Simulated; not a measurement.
# Polarisability and absorbance of two-dimensional ZnH2S2 (model structure)

Wanted: the polarisability per area and the absorbance of a ZnH2S2 (model structure) sheet. The cell was made here by substitution or stacking, whether or not such a phase is known.

Method: DFT, PBE, plane-wave PAW, default files, scalar-relativistic, independent-particle optical response without local fields.

### Step 1. Set-up

The cell holds 5 atoms: 1 Zn, 2 S and 2 H. Cell: a = 3.959 Å, b = 3.959 Å, c = 33.698 Å, α = 90.0°, β = 90.0°, γ = 120.0°. All O replaced by S in a single layer of ZnH2O2. Vacuum lies along c. The height across the vacuum is the one that the program set for its solve, not the one typed.

### Step 2. Relaxation

The structure was built or cut out here, so it is relaxed before any spectrum is computed.

This step: DFT, PBE, plane-wave PAW, default files, scalar-relativistic, relaxation.

input.yaml reads:

```yaml
crystal:
  lattice:
    - [3.95894339, 0.0, 0.0]
    - [-1.97947169, 3.42854555, 0.0]
    - [0.0, 0.0, 20.0492705]
  atoms:
    - { symbol: Zn, position: [0.33333333, 0.66666667, 0.5] }
    - { symbol: S, position: [0.0, 0.0, 0.56391922] }
    - { symbol: S, position: [0.66666667, 0.33333333, 0.43608078] }
    - { symbol: H, position: [0.0, 0.0, 0.62341655] }
    - { symbol: H, position: [0.66666667, 0.33333333, 0.37658345] }
  periodic: [true, true, false]
kpoints:
  mp_grid: { grid: [8, 8, 1] }
scf:
  occupations: { method: fermi_dirac, width: 0.05 }
hamiltonian:
  xc: pbe
  pseudopotentials: { kind: paw }
output:
  forces: true
  stress: true
relax:
  f_tol: 0.02
  max_steps: 50
  cell: {}
```

Started as:

```sh
dft run input.yaml --threads 4 --pin off --max-ram 8192MiB --backend cpu --events-out ev --progress --plain --runs-dir out
```

Numbers of over 12 decimals in the logs are rounded to 6 here.

The log of the run:

```text
Warning: crystal.periodic: the lattice vector that does not repeat stood 0.000° off the slab's normal, 20.049 Å along it as the deck builds it. The run solves the slab on a vector along the normal, 33.698 Å long, with every atom where it was (on the deck's vector they left 15.10 Å outside them, and the widest stretch free of ions among them is 1.28 Å). A fractional position that the run reports is one of the run's ce [...]
crystal.periodic: the lattice vector that does not repeat stood 0.000° off the slab's normal, 20.049 Å along it as the deck builds it. The run solves the slab on a vector along the normal, 33.698 Å long, with every atom where it was (on the deck's vector they left 15.10 Å outside them, and the widest stretch free of ions among them is 1.28 Å). A fractional position that the run reports is one of the run's cell, which [...]
Engine: dft, x86_64-unknown-linux-gnu
Pseudopotentials: kind: paw
Pseudopotential: Zn, paw, valence charge 12, recommended cutoff 420 eV (normal), Zn.paw
Pseudopotential: S, paw, valence charge 6, recommended cutoff 420 eV (normal), S.paw
Pseudopotential: H, paw, valence charge 1, recommended cutoff 420 eV (normal), H.paw
Functional definition: PBE
  parameter kappa = 0.804
  parameter beta = 0.066725
  exchange = pbe_x(kappa = kappa, mu = beta*pi^2/3)
  correlation = pbe_c(beta = beta)
Crystal: 5 atoms, lattice volume = 457.392 Å³
Basis set: ecut = 420 eV, 9005 PW (Γ), exchange–correlation on 54×54×480 points (8 copies of the dense FFT grid, shifted against one another)
Bands: 18, of which v1, the nominal top of the filled ones, is band 13 counted from 1 (12 counted from 0)
Symmetry: 12 space group operations
Space group: P-3m1 (ITA 164), of the structure as read, at distance tolerance 7.7e-5 Å
k-points: 10 of 64
Non-local potential: Zn, projectors of the file, l = 0: 2, l = 1: 2, l = 2: 3, l = 3: 1
Non-local potential: S, projectors of the file, l = 0: 2, l = 1: 2, l = 2: 2
Non-local potential: H, projectors of the file, l = 0: 2, l = 1: 1
PAW form: soft (Blöchl's): semilocal exchange-correlation on the pseudo side does not see the compensation charge
PAW one-centre angular grid: Zn, 590 points (default); XC on 64 Gauss nodes
PAW one-centre angular grid: S, 110 points (default); XC on 64 Gauss nodes
PAW one-centre angular grid: H, 110 points (default); XC on 64 Gauss nodes
Initial density: superposition of atomic densities (neutral atoms: chi_scale 0, normalization atom), corrected by the library's trained network
Initial wavefunctions: pseudopotential atomic-orbital guess
Functional: x = pbe(κ = 0.804, μ = 0.219515), c = pbe(β = 0.066725)
SCF iter   1: F=—  HF=-5155.222629 eV  |F-HF|=—  |Δ(HF+E_count)|=         —  Δρ=9.30e-4  dr2=2.31e-2  ethr=1.77e-3  ⟨swp⟩=11.5  Hψ=1517  notcnv=0
preconditioner: auto → Resta (q_TF=auto, 1.692 Å⁻¹)  ε∞=1.7  [insulator: Δε(μ)=2.745 eV  Ē_g=10.792 eV  σ=0.050 eV  W_gap=1.00  n_scr=18 (ndim 8)  ℏωp=8.9 eV  f_vac=0.793  D(μ)=0.00/eV (n_scr^D=0)  ε∞_Penn≈1.7  vacuum switching on, ρ_ref=8.4e-3 e/Å³]
SCF iter   2: F=—  HF=-5155.218576 eV  |F-HF|=—  |Δ(HF+E_count)|=   4.05e-3  Δρ=5.31e-4  dr2=5.51e-3  ethr=8.89e-5  ⟨swp⟩=2.4  Hψ=383  notcnv=0  defer=9
SCF iter   3: F=—  HF=-5155.219548 eV  |F-HF|=—  |Δ(HF+E_count)|=   9.72e-4  Δρ=3.56e-4  dr2=9.02e-4  ethr=2.12e-5  ⟨swp⟩=2.5  Hψ=337  notcnv=0  defer=9
SCF iter   4: F=—  HF=-5155.219481 eV  |F-HF|=—  |Δ(HF+E_count)|=   6.65e-5  Δρ=1.50e-4  dr2=5.75e-5  ethr=3.47e-6  ⟨swp⟩=2.4  Hψ=360  notcnv=0  defer=9
SCF iter   5: F=—  HF=-5155.219458 eV  |F-HF|=—  |Δ(HF+E_count)|=   2.36e-5  Δρ=4.06e-5  dr2=8.51e-6  ethr=2.21e-7  ⟨swp⟩=2.7  Hψ=341  notcnv=0  defer=9
SCF iter   6: F=—  HF=-5155.219472 eV  |F-HF|=—  |Δ(HF+E_count)|=   1.44e-5  Δρ=1.24e-5  dr2=9.30e-7  ethr=3.27e-8  ⟨swp⟩=2.6  Hψ=290  notcnv=0  defer=9
SCF iter   7: F=-5155.219474 eV  HF=-5155.219474 eV  |F-HF|=8.29e-8  |Δ(HF+E_count)|=   1.29e-6  Δρ=3.70e-6  dr2=3.87e-8  ethr=3.85e-10  ⟨swp⟩=4.0  Hψ=895  notcnv=0
SCF 1 converged in 7 iterations: F = -5155.219474 eV  dr2 = 3.87e-8
  greatest PAW one-centre occupation: 0.989 electrons in one spin orbital (limit 2), on the Zn atom at site 0 (counted from 0), in its partial waves of l = 2
relax step   1: F+E_penalty+E_count = -5155.21947363 eV  Δ(F+E_penalty+E_count) = +0.000e0 eV  max|allowed force component| = 6.697e0 eV/Å  Δτ_max = 0.0000 Å  P = -1.613 N/m  Ω = 457.392 Å³  fix = [c, alpha, beta]  reactions: c +0.000 N/m  (7 SCF iters, dr2 threshold 1.00e-7 eV, accepted)
Crystal: 5 atoms, lattice volume = 460.016 Å³
Basis set: ecut = 420 eV, 9029 PW (Γ), exchange–correlation on 54×54×480 points (8 copies of the dense FFT grid, shifted against one another)
Initial density: handed on by an earlier stage of this run
Initial wavefunctions: those handed on with the density
iter 1 solved again at ethr=1.42e-3 eV; its pass at ethr=3.10e-3 eV (dr2=3.70e-1 eV) is discarded
SCF iter   1: F=—  HF=-5155.939744 eV  |F-HF|=—  |Δ(HF+E_count)|=         —  Δρ=1.08e-2  dr2=3.76e-1  ethr=1.42e-3  ⟨swp⟩=1.2  Hψ=1351  notcnv=0
preconditioner: auto → Resta (q_TF=auto, 1.690 Å⁻¹)  ε∞=1.7  [insulator: Δε(μ)=2.658 eV  Ē_g=10.824 eV  σ=0.050 eV  W_gap=1.00  n_scr=18 (ndim 8)  ℏωp=8.8 eV  f_vac=0.812  D(μ)=0.00/eV (n_scr^D=0)  ε∞_Penn≈1.7  vacuum switching on, ρ_ref=8.5e-3 e/Å³]
SCF iter   2: F=—  HF=-5155.872895 eV  |F-HF|=—  |Δ(HF+E_count)|=   6.68e-2  Δρ=4.12e-3  dr2=3.90e-2  ethr=1.42e-3  ⟨swp⟩=3.6  Hψ=406  notcnv=0  defer=2
SCF iter   3: F=—  HF=-5155.869938 eV  |F-HF|=—  |Δ(HF+E_count)|=   2.96e-3  Δρ=2.07e-3  dr2=8.37e-3  ethr=1.50e-4  ⟨swp⟩=2.9  Hψ=374  notcnv=0  defer=9
SCF iter   4: F=—  HF=-5155.870529 eV  |F-HF|=—  |Δ(HF+E_count)|=   5.92e-4  Δρ=7.17e-4  dr2=1.41e-3  ethr=3.22e-5  ⟨swp⟩=2.0  Hψ=320  notcnv=0  defer=9
SCF iter   5: F=—  HF=-5155.869738 eV  |F-HF|=—  |Δ(HF+E_count)|=   7.91e-4  Δρ=1.12e-4  dr2=5.26e-5  ethr=5.43e-6  ⟨swp⟩=3.0  Hψ=324  notcnv=0  defer=9
SCF iter   6: F=—  HF=-5155.869741 eV  |F-HF|=—  |Δ(HF+E_count)|=   2.27e-6  Δρ=2.24e-5  dr2=2.42e-6  ethr=2.02e-7  ⟨swp⟩=2.8  Hψ=367  notcnv=0  defer=9
SCF iter   7: F=-5155.869742 eV  HF=-5155.869742 eV  |F-HF|=2.14e-7  |Δ(HF+E_count)|=   9.68e-7  Δρ=6.13e-6  dr2=1.12e-7  ethr=1.92e-9  ⟨swp⟩=6.0  Hψ=794  notcnv=0
SCF 2 converged in 7 iterations: F = -5155.869742 eV  dr2 = 1.12e-7
relax step   2: F+E_penalty+E_count = -5155.86974172 eV  Δ(F+E_penalty+E_count) = -6.503e-1 eV  max|allowed force component| = 2.432e0 eV/Å  Δτ_max = 0.1937 Å  P = +0.069 N/m  Ω = 460.016 Å³  energy of the carried Pulay correction = -3.048e-4 eV  fix = [c, alpha, beta]  reactions: c +0.000 N/m  (7 SCF iters, dr2 threshold 5.00e-7 eV, accepted)
Crystal: 5 atoms, lattice volume = 446.726 Å³
Basis set: ecut = 420 eV, 8849 PW (Γ), exchange–correlation on 54×54×480 points (8 copies of the dense FFT grid, shifted against one another)
iter 1 solved again at ethr=8.88e-4 eV; its pass at ethr=3.10e-3 eV (dr2=2.31e-1 eV) is discarded
SCF iter   1: F=—  HF=-5156.173416 eV  |F-HF|=—  |Δ(HF+E_count)|=         —  Δρ=9.98e-3  dr2=2.37e-1  ethr=8.88e-4  ⟨swp⟩=1.4  Hψ=1298  notcnv=0
preconditioner: auto → Resta (q_TF=auto, 1.698 Å⁻¹)  ε∞=1.7  [insulator: Δε(μ)=2.500 eV  Ē_g=10.398 eV  σ=0.050 eV  W_gap=1.00  n_scr=18 (ndim 8)  ℏωp=9.0 eV  f_vac=0.787  D(μ)=0.00/eV (n_scr^D=0)  ε∞_Penn≈1.7  vacuum switching on, ρ_ref=7.8e-3 e/Å³]
SCF iter   2: F=—  HF=-5156.131053 eV  |F-HF|=—  |Δ(HF+E_count)|=   4.24e-2  Δρ=4.04e-3  dr2=3.31e-2  ethr=8.88e-4  ⟨swp⟩=3.0  Hψ=368  notcnv=0  defer=1
SCF iter   3: F=—  HF=-5156.127687 eV  |F-HF|=—  |Δ(HF+E_count)|=   3.37e-3  Δρ=1.26e-3  dr2=5.26e-3  ethr=1.27e-4  ⟨swp⟩=2.6  Hψ=364  notcnv=0  defer=1
SCF iter   4: F=—  HF=-5156.127107 eV  |F-HF|=—  |Δ(HF+E_count)|=   5.80e-4  Δρ=2.05e-4  dr2=3.00e-4  ethr=2.02e-5  ⟨swp⟩=2.3  Hψ=296  notcnv=0  defer=1
SCF iter   5: F=—  HF=-5156.127104 eV  |F-HF|=—  |Δ(HF+E_count)|=   3.44e-6  Δρ=1.24e-4  dr2=5.58e-5  ethr=1.15e-6  ⟨swp⟩=2.5  Hψ=341  notcnv=0  defer=2
SCF iter   6: F=—  HF=-5156.127086 eV  |F-HF|=—  |Δ(HF+E_count)|=   1.79e-5  Δρ=3.73e-5  dr2=5.28e-6  ethr=2.15e-7  ⟨swp⟩=2.6  Hψ=319  notcnv=0  defer=2
SCF iter   7: F=-5156.127086 eV  HF=-5156.127086 eV  |F-HF|=4.43e-7  |Δ(HF+E_count)|=   9.39e-8  Δρ=8.74e-6  dr2=2.78e-7  ethr=1.92e-9  ⟨swp⟩=4.5  Hψ=895  notcnv=0
SCF 3 converged in 7 iterations: F = -5156.127086 eV  dr2 = 2.78e-7
relax step   3: F+E_penalty+E_count = -5156.12708620 eV  Δ(F+E_penalty+E_count) = -2.573e-1 eV  max|allowed force component| = 7.236e-1 eV/Å  Δτ_max = 0.1813 Å  P = -0.364 N/m  Ω = 446.726 Å³  energy of the carried Pulay correction = +1.257e-3 eV  fix = [c, alpha, beta]  reactions: c -0.000 N/m  (7 SCF iters, dr2 threshold 5.00e-7 eV, accepted)
[...]
relax step   4: F+E_penalty+E_count = -5156.14265184 eV  Δ(F+E_penalty+E_count) = -1.557e-2 eV  max|allowed force component| = 1.812e-1 eV/Å  Δτ_max = 0.0112 Å  P = -0.106 N/m  Ω = 444.682 Å³  energy of the carried Pulay correction = +1.501e-3 eV  fix = [c, alpha, beta]  reactions: c -0.000 N/m  (5 SCF iters, dr2 threshold 5.00e-7 eV, accepted)
[...]
relax step   5: F+E_penalty+E_count = -5156.14383742 eV  Δ(F+E_penalty+E_count) = -1.186e-3 eV  max|allowed force component| = 3.162e-3 eV/Å  Δτ_max = 0.0041 Å  P = -0.001 N/m  Ω = 443.828 Å³  energy of the carried Pulay correction = +1.604e-3 eV  fix = [c, alpha, beta]  reactions: c -0.000 N/m  (5 SCF iters, dr2 threshold 5.00e-7 eV, accepted)
Initial wavefunctions: pseudopotential atomic-orbital guess (no wavefunctions were taken with the density)
iter 1 solved again at ethr=7.59e-7 eV; its pass at ethr=3.10e-3 eV (dr2=1.97e-4 eV) is discarded
SCF iter   1: F=—  HF=-5156.142522 eV  |F-HF|=—  |Δ(HF+E_count)|=         —  Δρ=2.75e-5  dr2=5.06e-7  ethr=7.59e-7  ⟨swp⟩=4.2  Hψ=2021  notcnv=0
eigensolver tolerance schedule: the retry pair's looser diagonalisation over-reported the residual by 388.81 of it (diagonalisation noise at 0.11 of the residual, at the tolerance the schedule requests for it); recorded, not acted on — ethr = c·dr2/N_el stays at c = 1.0e-1
preconditioner: auto → Resta (q_TF=auto, 1.700 Å⁻¹)  ε∞=1.7  [insulator: Δε(μ)=2.538 eV  Ē_g=10.451 eV  σ=0.050 eV  W_gap=1.00  n_scr=18 (ndim 8)  ℏωp=9.0 eV  f_vac=0.793  D(μ)=0.00/eV (n_scr^D=0)  ε∞_Penn≈1.7  vacuum switching on, ρ_ref=7.9e-3 e/Å³]
SCF iter   2: F=—  HF=-5156.142548 eV  |F-HF|=—  |Δ(HF+E_count)|=   2.64e-5  Δρ=2.50e-5  dr2=1.10e-6  ethr=1.95e-9  ⟨swp⟩=3.1  Hψ=419  notcnv=0
SCF iter   3: F=—  HF=-5156.142548 eV  |F-HF|=—  |Δ(HF+E_count)|=   2.97e-7  Δρ=6.26e-6  dr2=5.16e-8  ethr=1.95e-9  ⟨swp⟩=2.0  Hψ=290  notcnv=0
SCF iter   4: F=—  HF=-5156.142548 eV  |F-HF|=—  |Δ(HF+E_count)|=   2.11e-8  Δρ=8.80e-7  dr2=3.03e-9  ethr=1.99e-10  ⟨swp⟩=2.5  Hψ=360  notcnv=0
SCF iter   5: F=—  HF=-5156.142548 eV  |F-HF|=—  |Δ(HF+E_count)|=  6.89e-10  Δρ=3.95e-7  dr2=2.90e-10  ethr=1.17e-11  ⟨swp⟩=2.7  Hψ=320  notcnv=0
SCF iter   6: F=—  HF=-5156.142548 eV  |F-HF|=—  |Δ(HF+E_count)|=  5.04e-10  Δρ=1.29e-7  dr2=4.24e-11  ethr=1.12e-12  ⟨swp⟩=2.2  Hψ=304  notcnv=0
SCF iter   7: F=-5156.142548 eV  HF=-5156.142548 eV  |F-HF|=2.73e-12  |Δ(HF+E_count)|=  9.09e-11  Δρ=2.57e-8  dr2=1.40e-12  ethr=1.00e-12  ⟨swp⟩=7.4  Hψ=986  notcnv=0
SCF 6 converged in 7 iterations: F = -5156.142548 eV  dr2 = 1.40e-12
relax step   6: F+E_penalty+E_count = -5156.14254847 eV  Δ(F+E_penalty+E_count) = +1.289e-3 eV  max|allowed force component| = 2.449e-3 eV/Å  Δτ_max = 0.0000 Å  P = -0.016 N/m  Ω = 443.828 Å³  fix = [c, alpha, beta]  reactions: c -0.000 N/m  stress off target by 1.62e-2 N/m on what of the cell is left free  SCF on the basis re-selected at this cell (its energy is not comparable with the rows above)  (7 SCF iters)
basis re-selected at this cell: Δ(F+E_penalty+E_count) = +1.289e-3 eV, ΔP = -0.015 N/m vs the last step (what re-selecting the basis moved, of the pressure what is left beyond the Pulay correction that the steps carried, after the strain that the cell walked since its last selection, with what the two solves' SCF thresholds leave and, on support functions, any second-order correction that the steps lacked; it is no m [...]
SCF converged after 7 iterations
Free energy (F): -5156.142548 eV
Harris-Foulkes:  -5156.142548 eV  (|F-HF|=2.73e-12)
Internal energy: -5156.142548 eV  (E = F + TS)
E sigma→0 (E₀):  -5156.142548 eV
Fermi energy:    -3.189213 eV
--- Per-component energies (eV) ---
  E_band       = -259.840417
  E_kinetic    = 370.262382
  E_local      = -35169.431143  (includes V_loc(G=0)·N_el)
  E_nonlocal   = 677.567083
  E_hartree    = 17261.608874
  E_xc         = -347.361768
  E_vxc        = -247.351831  (∫ρ·V_xc dr)
  E_paw        = -3033.079288  (= ΣΔE_a)
  E_vpaw       = -414.101902  (= ΣTr[D̂ρ^β])
  E_aug_tail   = -0.002727  (compensation charges beyond the density's cutoff)
  E_ewald      = 15084.294038
  E_smearing   = -0.000000  (= −TS)
  E_closure    = 0.000000  (closes the sum)
  Σ components = -5156.142548   (vs F -5156.142548, Δ=0.00e0)
--- Forces (eV/Å), atoms counted from 1 ---
  atom   1  Zn     0.00000000     0.00000000     0.00000000
  atom   2  S      0.00000000     0.00000000     0.00114849
  atom   3  S      0.00000000    -0.00000000    -0.00114849
  atom   4  H      0.00000000    -0.00000000    -0.00244948
  atom   5  H     -0.00000000     0.00000000     0.00244948
  max |Σ_I F_I| component: 1.84e-17 eV/Å
--- 2D stress c σ (N/m, compression-positive) ---
       -0.016246       0.000000      -0.000000
        0.000000      -0.016246      -0.000000
       -0.000000      -0.000000      -0.000000
  P = ½ c Tr σ = -0.0162 N/m
--- Relaxed structure (5 steps of the walk, 5 accepted, 1 SCFs on fresh bases) ---
  F+E_penalty+E_count = -5156.14254847 eV   max|allowed force component| = 2.449e-3 eV/Å   (the final SCF, on the basis selected at the relaxed cell)
  cell:  # Å, volume = 443.8277 Å³
    - [3.899798, -2.8436240413761324e-9, 0]
    - [-1.949899, 3.377324, 0]
    - [0, 0, 33.697647]
  atoms:
    - { symbol: Zn, position: [0.333333, 0.666667, 0.297488] }
    - { symbol: S, position: [-1.6283270905137166e-17, -4.625929262378313e-17, 0.333027] }
    - { symbol: S, position: [0.666667, 0.333333, 0.261949] }
    - { symbol: H, position: [-1.6283270905137162e-17, -4.625929262378313e-17, 0.373233] }
    - { symbol: H, position: [0.666667, 0.333333, 0.221743] }
```

It took 7.8 s on 4 threads of AMD EPYC 7R43, shared host; peak memory 0.79 GiB; 27 s of CPU time.

With the open boundary the program solves in a cell lengthened to 33.7 Å along the normal; volumes below are of that cell.

The steps of the relaxation:

```tsv
step	energy less that of the first step (eV)	largest force component (eV/Å)	volume (Å³)
1	0.0000	6.6973	457.39
2	-0.6503	2.4320	460.02
3	-0.9076	0.7236	446.73
4	-0.9232	0.1812	444.68
5	-0.9244	0.0032	443.83
6*	-0.9231	0.0024	443.83
```

Relaxation steps marked * repeat the geometry before them on a plane-wave basis chosen anew for their cell, so energy and pressure can jump there.

The run keeps the 12 symmetry operations that it works with, so distortions that break them were not tested.

```tsv
cell as run	before	after	change
a (Å)	3.959	3.900	-1.5 %
b (Å)	3.959	3.900	-1.5 %
```

The atoms that moved most (Å, along periodic axes as changes of fractional coordinates times the final cell, across vacuum about the mean position):

```tsv
atom	dx	dy	dz	length
S2	0.000	0.000	-0.084	0.084
S3	0.000	0.000	0.084	0.084
H4	0.000	0.000	0.078	0.078
H5	0.000	0.000	-0.078	0.078
```

Final coordinates:

```xyz
5
Lattice="3.8998 0.0000 0.0000 -1.9499 3.3773 0.0000 0.0000 0.0000 33.6976" Properties=species:S:1:pos:R:3
Zn    0.0000    2.2515   10.0246
S     0.0000    0.0000   11.2222
S     1.9499    1.1258    8.8271
H     0.0000    0.0000   12.5771
H     1.9499    1.1258    7.4722
```

The relaxation ends with a largest force component of 0.0024 eV/Å.

[end of part 1 of 2]

[Logs are printed without paths, hosts, clocks, repeated set-up lines and the standing remarks that a program may print on its own settings, such as how far it seeks lower states.]

[Hosts, paths, dates, database ids (printed as entryN), source tags and the programs' standing remarks are cut or masked in the printed files.]
